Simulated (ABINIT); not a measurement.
# SiC (Moissanite): changed settings of a GW run in ABINIT, part 2 of 2

What do changed inputs do to GW on SiC (Moissanite)?

ABINIT 10.8.3; PBE and many-body steps on it, plane waves. Known limits of the many-body steps: not at the basis limit; coarse k mesh.

So far. Step 3 (Base): The gap on the mesh goes from 2.81 eV to 3.41 eV, a correction of +0.60 eV. Step 4 (No symmetry in the self-energy): Against G0W0 in ABINIT (3×3×1 mesh, 142 bands, screening to 108.8 eV, Godby-Needs plasmon pole), the gap moves by −0.001 eV.

### Step 6. Scissors in G

Level of this step: G0W0 on PBE, plane waves, norm-conserving pseudopotentials (ABINIT).

run.abi reads:

```
acell 3*1.0 Angstrom
rprim 
  3.081000000023 -0.000000000005 0.000000000000
  -1.540500000007 2.668224269083 0.000000000000
  0.000000000000 0.000000000000 15.124800000000
ntypat 2
znucl 14 6
natom 12
typat 1 1 1 1 1 1 2 2 2 2 2 2
xred 
  0.000000000000 0.000000000000 0.000000000000
  0.000000000000 0.000000000000 0.500000000000
  0.333333333333 0.666666666667 0.166400000000
  0.666666666667 0.333333333333 0.666400000000
  0.666666666667 0.333333333333 0.332900000000
  0.333333333333 0.666666666667 0.832900000000
  0.333333333333 0.666666666667 0.041200000000
  0.666666666667 0.333333333333 0.541200000000
  0.666666666667 0.333333333333 0.208000000000
  0.333333333333 0.666666666667 0.708000000000
  0.000000000000 0.000000000000 0.374600000000
  0.000000000000 0.000000000000 0.874600000000
pp_dirpath "pseudos"
pseudos "Si.upf, C.upf"
ecut 37
ngkpt 3 3 1
nshiftk 1
shiftk 0 0 0
kptopt 1
chksymbreak 0
istwfk *1
occopt 1
irdwfk 1
optdriver 4
nband 142
gwcalctyp 0
ecutsigx 37
symsigma 1
nkptgw 2
kptgw 
  0.0000000000 0.0000000000 0.0000000000
  0.3333333333 0.0000000000 0.0000000000
bdgw 
  23 26
  23 26
ecuteps 4
irdscr 1
ppmodel 1
mbpt_sciss 1.0 eV
indata_prefix "in"
outdata_prefix "out"
tmpdata_prefix "tmp"
```

The run is started by

```
> OMP_NUM_THREADS=1 mpirun -n 8 abinit run.abi > log
```

Log:

```text
.Version 10.8.3 of ABINIT. v10.8.2 released Aug 2026.

 Symmetries : space group P6_3 m c (#186); Bravais hP (primitive hexag.)
[... echo of the input left out ...]
== DATASET  1 ==================================================================
-   mpi_nproc: 8, omp_nthreads: 1 (-1 if OMP is not activated)

--- !DatasetInfo
iteration_state: {dtset: 1, }
dimensions: {natom: 12, nkpt: 3, mband: 142, nsppol: 1, nspinor: 1, nspden: 1, mpw: 9084, }
cutoff_energies: {ecut:  37.0, pawecutdg:  -1.0, }
electrons: {nelect:   4.80000000E+01, charge:   0.00000000E+00, occopt:   1.00000000E+00, tsmear:   1.00000000E-02, }

 SIGMA: Calculation of the GW corrections

 Based on a program developped by R.W. Godby, V. Olevano, G. Onida, and L. Reining.
 Incorporated in ABINIT by V. Olevano, G.-M. Rignanese, and M. Torrent.
.Using double precision arithmetic ; gwpc =  8

[... cell and pseudopotentials left out ...]
--------------------------------------------------------------------------------

 ==== K-mesh for the wavefunctions ====
 Number of points in the irreducible wedge :     3
[... list of points left out ...]
 Together with 12 symmetry operations and time-reversal symmetry
 yields     9 points in the full Brillouin Zone.

 ==== Q-mesh for screening function ====
 Number of points in the irreducible wedge :     3
[... list of points left out ...]
 Together with 12 symmetry operations and time-reversal symmetry
 yields     9 points in the full Brillouin Zone.

 vcoul_init : cutoff-mode = AUXILIARY_FUNCTION
 q-points for optical limit:   1
     1)      0.000010    0.000020    0.000030
 setmesh: FFT mesh size selected  =    27x   27x  160
          total number of points  =       116640

 Number of electrons calculated from density =   48.0000; Expected =   48.0000
[...]
max omega for Sigma on real axis  [eV]           0.00
 zcut for avoiding poles [eV]                     0.10
 scissor energy [eV]                              1.00

 EPSILON^-1 parameters (SCR file):
 dimension of the eps^-1 matrix on file            343
 dimension of the eps^-1 matrix used               343
 number of plane-waves for wavefunctions          8941
 number of bands                                   142
 number of q-points in IBZ                           3
 number of frequencies                               2
 number of real frequencies                          1
 number of imag frequencies                          1

 matrix elements of self-energy operator (all in [eV])

 Perturbative Calculation

--- !SelfEnergy_ee
iteration_state: {dtset: 1, }
kpoint     : [   0.000,    0.000,    0.000, ]
spin       : 1
KS_gap     :    5.164
QP_gap     :    6.140
Delta_QP_KS:    0.976
data: !SigmaeeData |
     Band     E0 <VxcDFT>   SigX SigC(E0)      Z dSigC/dE  Sig(E)    E-E0       E
       23   6.871 -15.002 -18.336   3.217   0.795  -0.258 -15.095  -0.093   6.778
       24   6.871 -15.002 -18.336   3.217   0.795  -0.258 -15.095  -0.093   6.778
       25  12.036 -12.095  -6.523  -4.717   0.804  -0.243 -11.212   0.883  12.918
[...]
--- !SelfEnergy_ee
iteration_state: {dtset: 1, }
kpoint     : [   0.333,    0.000,    0.000, ]
spin       : 1
KS_gap     :    3.641
QP_gap     :    4.482
Delta_QP_KS:    0.841
data: !SigmaeeData |
     Band     E0 <VxcDFT>   SigX SigC(E0)      Z dSigC/dE  Sig(E)    E-E0       E
[...]
25   9.684 -10.715  -5.988  -4.192   0.817  -0.224 -10.095   0.621  10.305
       26   9.774 -10.667  -5.891  -4.223   0.817  -0.224 -10.032   0.635  10.409

== END DATASET(S) ==============================================================
================================================================================

 -outvars: echo values of variables after computation  --------
           etotal      0.0000000000E+00
            nband         142
             nkpt           3
          spgroup         186
 [... the other variables as echoed above ...]

 Calculation completed.
```

It took 9 s on 8 MPI ranks of Arm Neoverse V1, shared host; peak memory 1.3 GiB; 71 s of CPU time.

This step gave:

- G0W0 gap on the points computed: 3.527 eV
- starting gap on the mesh: 2.813 eV
- k of the valence top: 0, 0, 0
- k of the conduction bottom: 0.3333, 0, 0
- Z at the valence top: 0.795
- Z at the conduction bottom: 0.817
- least direct G0W0 gap on the computed points: 4.483 eV

### Step 7. Broadening of the poles

Changes to run.abi since step 6:

```diff
@@ -48,3 +48,3 @@
 ppmodel 1
-mbpt_sciss 1.0 eV
+zcut 1.0 eV
 indata_prefix "in"
```

Log:

```text
.Version 10.8.3 of ABINIT. v10.8.2 released Aug 2026.

 Symmetries : space group P6_3 m c (#186); Bravais hP (primitive hexag.)
[... echo of the input left out ...]
== DATASET  1 ==================================================================
-   mpi_nproc: 8, omp_nthreads: 1 (-1 if OMP is not activated)

--- !DatasetInfo
iteration_state: {dtset: 1, }
dimensions: {natom: 12, nkpt: 3, mband: 142, nsppol: 1, nspinor: 1, nspden: 1, mpw: 9084, }
cutoff_energies: {ecut:  37.0, pawecutdg:  -1.0, }
[...]
Band     E0 <VxcDFT>   SigX SigC(E0)      Z dSigC/dE  Sig(E)    E-E0       E
[...]
25   9.684 -10.715  -5.988  -4.159   0.815  -0.226 -10.251   0.464  10.148
       26   9.774 -10.667  -5.891  -4.190   0.815  -0.226 -10.189   0.478  10.252

== END DATASET(S) ==============================================================
================================================================================

 -outvars: echo values of variables after computation  --------
           etotal      0.0000000000E+00
            nband         142
             nkpt           3
          spgroup         186
 [... the other variables as echoed above ...]

 Calculation completed.
```

The job ended after 9.7 s (8 MPI ranks; peak memory 1.3 GiB; 77 s of CPU time).

This step gave:

```
G0W0 gap on the points computed              : 3.412 eV
starting gap on the mesh                     : 2.813 eV
k of the valence top                         : 0, 0, 0
k of the conduction bottom                   : 0.3333, 0, 0
least direct G0W0 gap on the computed points : 4.366 eV
```

Against G0W0 in ABINIT (3×3×1 mesh, 142 bands, screening to 108.8 eV, Godby-Needs plasmon pole), the gap moves by +0.000 eV.

### Step 8. A keyword of another program

Changes to run.abi since step 7:

```diff
@@ -48,3 +48,3 @@
 ppmodel 1
-zcut 1.0 eV
+ENCUTGW 100
 indata_prefix "in"
```

Log:

```text
.Version 10.8.3 of ABINIT. v10.8.2 released Aug 2026.

 Symmetries : space group P6_3 m c (#186); Bravais hP (primitive hexag.)
================================================================================
 Values of the parameters that define the memory need of the present run
     intxc =       0    ionmov =       0      iscf =       7    lmnmax =       6
     lnmax =       6     mgfft =     160  mpssoang =       3    mqgrid =    7827
     natom =      12  nloc_mem =       1    nspden =       1   nspinor =       1
    nsppol =       1      nsym =      12    n1xccc =    2501    ntypat =       2
    occopt =       1   xclevel =       2
-    mband =         142        mffmem =           1         mkmem =           1
       mpw =        9084          nfft =      163840          nkpt =           3
================================================================================
  Rough estimation (10% accuracy) of disk space for files :
================================================================================

--------------------------------------------------------------------------------
------------- Echo of variables that govern the present computation ------------
--------------------------------------------------------------------------------
 -outvars: echo values of preprocessed input variables --------
            acell      1.8897261259E+00  1.8897261259E+00  1.8897261259E+00 Bohr

             bdgw          23      26      23      26
      chksymbreak           0
             ecut      3.70000000E+01 Hartree
          ecuteps      4.00000000E+00 Hartree
         ecutsigx      3.70000000E+01 Hartree
          ecutwfn      3.70000000E+01 Hartree
-          fftalg         312
           irdscr           1
           irdwfk           1

[...]
npwwfn        8941
             nsym          12
           ntypat           2
              occ      2.000000  2.000000  2.000000  2.000000  2.000000  2.000000
                       2.000000  2.000000  2.000000  2.000000  2.000000  2.000000
                       2.000000  2.000000  2.000000  2.000000  2.000000  2.000000
                       2.000000  2.000000  2.000000  2.000000  2.000000  2.000000
[...]
0.000000  0.000000  0.000000  0.000000  0.000000  0.000000
   [... 13 further rows ...]
                       0.000000  0.000000  0.000000  0.000000  0.000000  0.000000
                       0.000000  0.000000  0.000000  0.000000
        optdriver           4
            rprim      3.0810000000E+00 -5.0000000000E-12  0.0000000000E+00
[...]
spgroup         186

             xred      0.0000000000E+00  0.0000000000E+00 -2.7755575616E-17
[...]
0.0000000000E+00  0.0000000000E+00  3.7460000000E-01
                       0.0000000000E+00  0.0000000000E+00  8.7460000000E-01
            znucl       14.00000    6.00000

================================================================================

 chkinp: Checking input parameters for consistency.

--- !ERROR
message: |
    Found token: `ENCUTGW` in the input file.
    This name is not one of the registered input variable names (see
    Action: check your input file. Perhaps you mistyped the input variable,
    or specified "img", although this was not permitted for this input variable.

--- !ERROR
message: |
    Found token: `ENCUTGW` in the input file.
    This name is not one of the registered input variable names (see
    Action: check your input file. Perhaps you mistyped the input variable,
    or specified "img", although this was not permitted for this input variable.

--- from the log ---
Found token: `ENCUTGW` in the input file.
    This name is not one of the registered input variable names (see
    Action: check your input file. Perhaps you mistyped the input variable,
    or specified "img", although this was not permitted for this input variable.
```

Run time: 0.69 s. Hardware: 8 MPI ranks; peak memory 0.05 GiB.

The run stopped with an error after 0.69 s.

The program's words: Found token: `ENCUTGW` in the input file. This name is not one of the registered input variable names (see Action: check your input file. Perhaps you mistyped the input variable, or specified "img", although this was not permitted for this input variable.

The fault put into this input: a keyword of another program.

### Step 9. Unknown plasmon-pole model

Changes to run.abi since step 8:

```diff
@@ -47,4 +47,3 @@
 irdscr 1
-ppmodel 1
-ENCUTGW 100
+ppmodel 7
 indata_prefix "in"
```

Log:

```text
.Version 10.8.3 of ABINIT. v10.8.2 released Aug 2026.

 Symmetries : space group P6_3 m c (#186); Bravais hP (primitive hexag.)
================================================================================
 Values of the parameters that define the memory need of the present run
     intxc =       0    ionmov =       0      iscf =       7    lmnmax =       6
     lnmax =       6     mgfft =     160  mpssoang =       3    mqgrid =    7827
     natom =      12  nloc_mem =       1    nspden =       1   nspinor =       1
    nsppol =       1      nsym =      12    n1xccc =    2501    ntypat =       2
    occopt =       1   xclevel =       2
-    mband =         142        mffmem =           1         mkmem =           1
       mpw =        9084          nfft =      163840          nkpt =           3
================================================================================
  Rough estimation (10% accuracy) of disk space for files :
================================================================================

--------------------------------------------------------------------------------
------------- Echo of variables that govern the present computation ------------
--------------------------------------------------------------------------------
 -outvars: echo values of preprocessed input variables --------
            acell      1.8897261259E+00  1.8897261259E+00  1.8897261259E+00 Bohr

             bdgw          23      26      23      26
      chksymbreak           0
             ecut      3.70000000E+01 Hartree
          ecuteps      4.00000000E+00 Hartree
         ecutsigx      3.70000000E+01 Hartree
          ecutwfn      3.70000000E+01 Hartree
-          fftalg         312
           irdscr           1
           irdwfk           1

[...]
Together with 12 symmetry operations and time-reversal symmetry
 yields     9 points in the full Brillouin Zone.

 ==== Q-mesh for screening function ====
 Number of points in the irreducible wedge :     3
 Reduced coordinates and weights :

     1)     0.00000000E+00  0.00000000E+00  0.00000000E+00       0.11111
     2)     3.33333333E-01  0.00000000E+00  0.00000000E+00       0.66667
     3)     3.33333333E-01  3.33333333E-01  0.00000000E+00       0.22222

 Together with 12 symmetry operations and time-reversal symmetry
 yields     9 points in the full Brillouin Zone.

 vcoul_init : cutoff-mode = AUXILIARY_FUNCTION
 q-points for optical limit:   1
     1)      0.000010    0.000020    0.000030
 setmesh: FFT mesh size selected  =    27x   27x  160
          total number of points  =       116640

 Number of electrons calculated from density =   48.0000; Expected =   48.0000
 average of density, n =  0.057206
 r_s =    1.6100
 omega_plasma =   23.0715 [eV]

--- !BUG
message: |
    Wrong ppm%model: 7

--- !BUG
message: |
    Wrong ppm%model: 7

--- from the log ---
#0  0xb93b983d788b in ???
#1  0xb93b97615397 in ???
#2  0xb93b9704c7ab in ???
#3  0xb93b96fab927 in ???
#4  0xb93b96f9651f in ???
#5  0xb93b96f9ce13 in ???
#6  0x47018d456573 in __libc_start_call_main
#7  0x47018d456657 in __libc_start_main_impl
#8  0xb93b96f9206f in ???
#9  0xffffffffffffffff in ???
#0  0xad57b3f1788b in ???
#1  0xad57b3155397 in ???
#2  0xad57b2b8c7ab in ???
#3  0xad57b2aeb927 in ???
#4  0xad57b2ad651f in ???
#5  0xad57b2adce13 in ???
#6  0x46aaf91e6573 in __libc_start_call_main
#7  0x46aaf91e6657 in __libc_start_main_impl
#8  0xad57b2ad206f in ???
#9  0xffffffffffffffff in ???
#0  0xc3cf833f788b in ???
#1  0xc3cf82635397 in ???
#2  0xc3cf8206c7ab in ???
#3  0xc3cf81fcb927 in ???
#4  0xc3cf81fb651f in ???
#5  0xc3cf81fbce13 in ???
#6  0x4c8a0dc96573 in __libc_start_call_main
#7  0x4c8a0dc96657 in __libc_start_main_impl
#8  0xc3cf81fb206f in ???
#9  0xffffffffffffffff in ???
#0  0xbfa539be788b in ???
#1  0xbfa538e25397 in ???
#2  0xbfa53885c7ab in ???
#3  0xbfa5387bb927 in ???
#4  0xbfa5387a651f in ???
    Wrong ppm%model: 7
```

Run time: 4.8 s. Hardware: 8 MPI ranks; peak memory 0.37 GiB.

The run stopped with an error after 4.8 s.

The program's words: #6  0x47018d456573 in __libc_start_call_main #7  0x47018d456657 in __libc_start_main_impl #6  0x46aaf91e6573 in __libc_start_call_main #7  0x46aaf91e6657 in __libc_start_main_impl #6  0x4c8a0dc96573 in __libc_start_call_main #7  0x4c8a0dc96657 in __libc_start_main_impl Wrong ppm%model: 7

The fault put into this input: unknown plasmon-pole model.

### Step 10. Side by side

Times are wall times on 8 MPI ranks of Arm Neoverse V1, shared host, good to a factor of about two. A run's time includes the screening step that it read.

| run | mesh | bands | screening cutoff (eV) | DFT gap (eV) | gap on the mesh (eV) | direct (eV) | ε∞ used | time |
| --- | --- | --- | --- | --- | --- | --- | --- | --- |
| base | 3×3×1 | 142 | 108.8 | 2.813 | 3.412 | 4.366 | 9.80 | 31 s |
| no symmetry in the self-energy | 3×3×1 | 142 | 108.8 | 2.813 | 3.411 | 4.366 | 9.80 | 35 s |
| exchange cutoff | 3×3×1 | 142 | 108.8 | 2.813 | 3.390 | 4.347 | 9.80 | 31 s |
| scissors in G | 3×3×1 | 142 | 108.8 | 2.813 | 3.527 | 4.483 | 9.80 | 31 s |
| broadening of the poles | 3×3×1 | 142 | 108.8 | 2.813 | 3.412 | 4.366 | 9.80 | 31 s |

### Step 11. Results

| Property | Result |
| --- | --- |
| base | 3.412 eV |
| no symmetry in the self-energy | 3.411 eV |
| exchange cutoff | 3.390 eV |
| scissors in G | 3.527 eV |
| broadening of the poles | 3.412 eV |
| known limits | not at the basis limit; coarse k mesh |

What this shows: No symmetry in the self-energy: −0.001 eV against base (keys changed: symsigma). Exchange cutoff: −0.022 eV against base (keys changed: ecutsigx). Scissors in G: +0.115 eV against base (keys changed: mbpt_sciss). Broadening of the poles: no change against base (keys changed: zcut). Bands and cutoff are finite, so the gap is not at the basis limit. The miss can reach some tenths of an eV and take either sign; the mesh is an error of its own. In the G0W0 runs levels were corrected at 2 k points alone, so a gap called «on the mesh» is the least over those, and an edge elsewhere would be missed. The 3×3×1 mesh is coarse for this cell, which bears on the long-range parts of exchange and screening.

[Paths, hosts, dates, memory and timing lines, banners, echoed tables and standing remarks are left out of the program output.]

[Logs are printed without paths, hosts, clocks, repeated set-up lines and the standing remarks that a program may print on its own settings, such as how far it seeks lower states.]

[Runs of the session that timed out or met a known fault of the program may be left out.]

[Hosts, paths, dates, database ids (printed as entryN), source tags and the programs' standing remarks are cut or masked in the printed files.]

[G0W0 gaps are taken among the corrected bands and points alone; a level outside them can change the order at an edge.]

[Where the unnamed code stands beside ABINIT at settings called matched, ABINIT's density can come from a denser mesh and the files from another edition; pairs whose starting gaps differed by over 0.03 eV were left out, so agreement reads better than it is.]
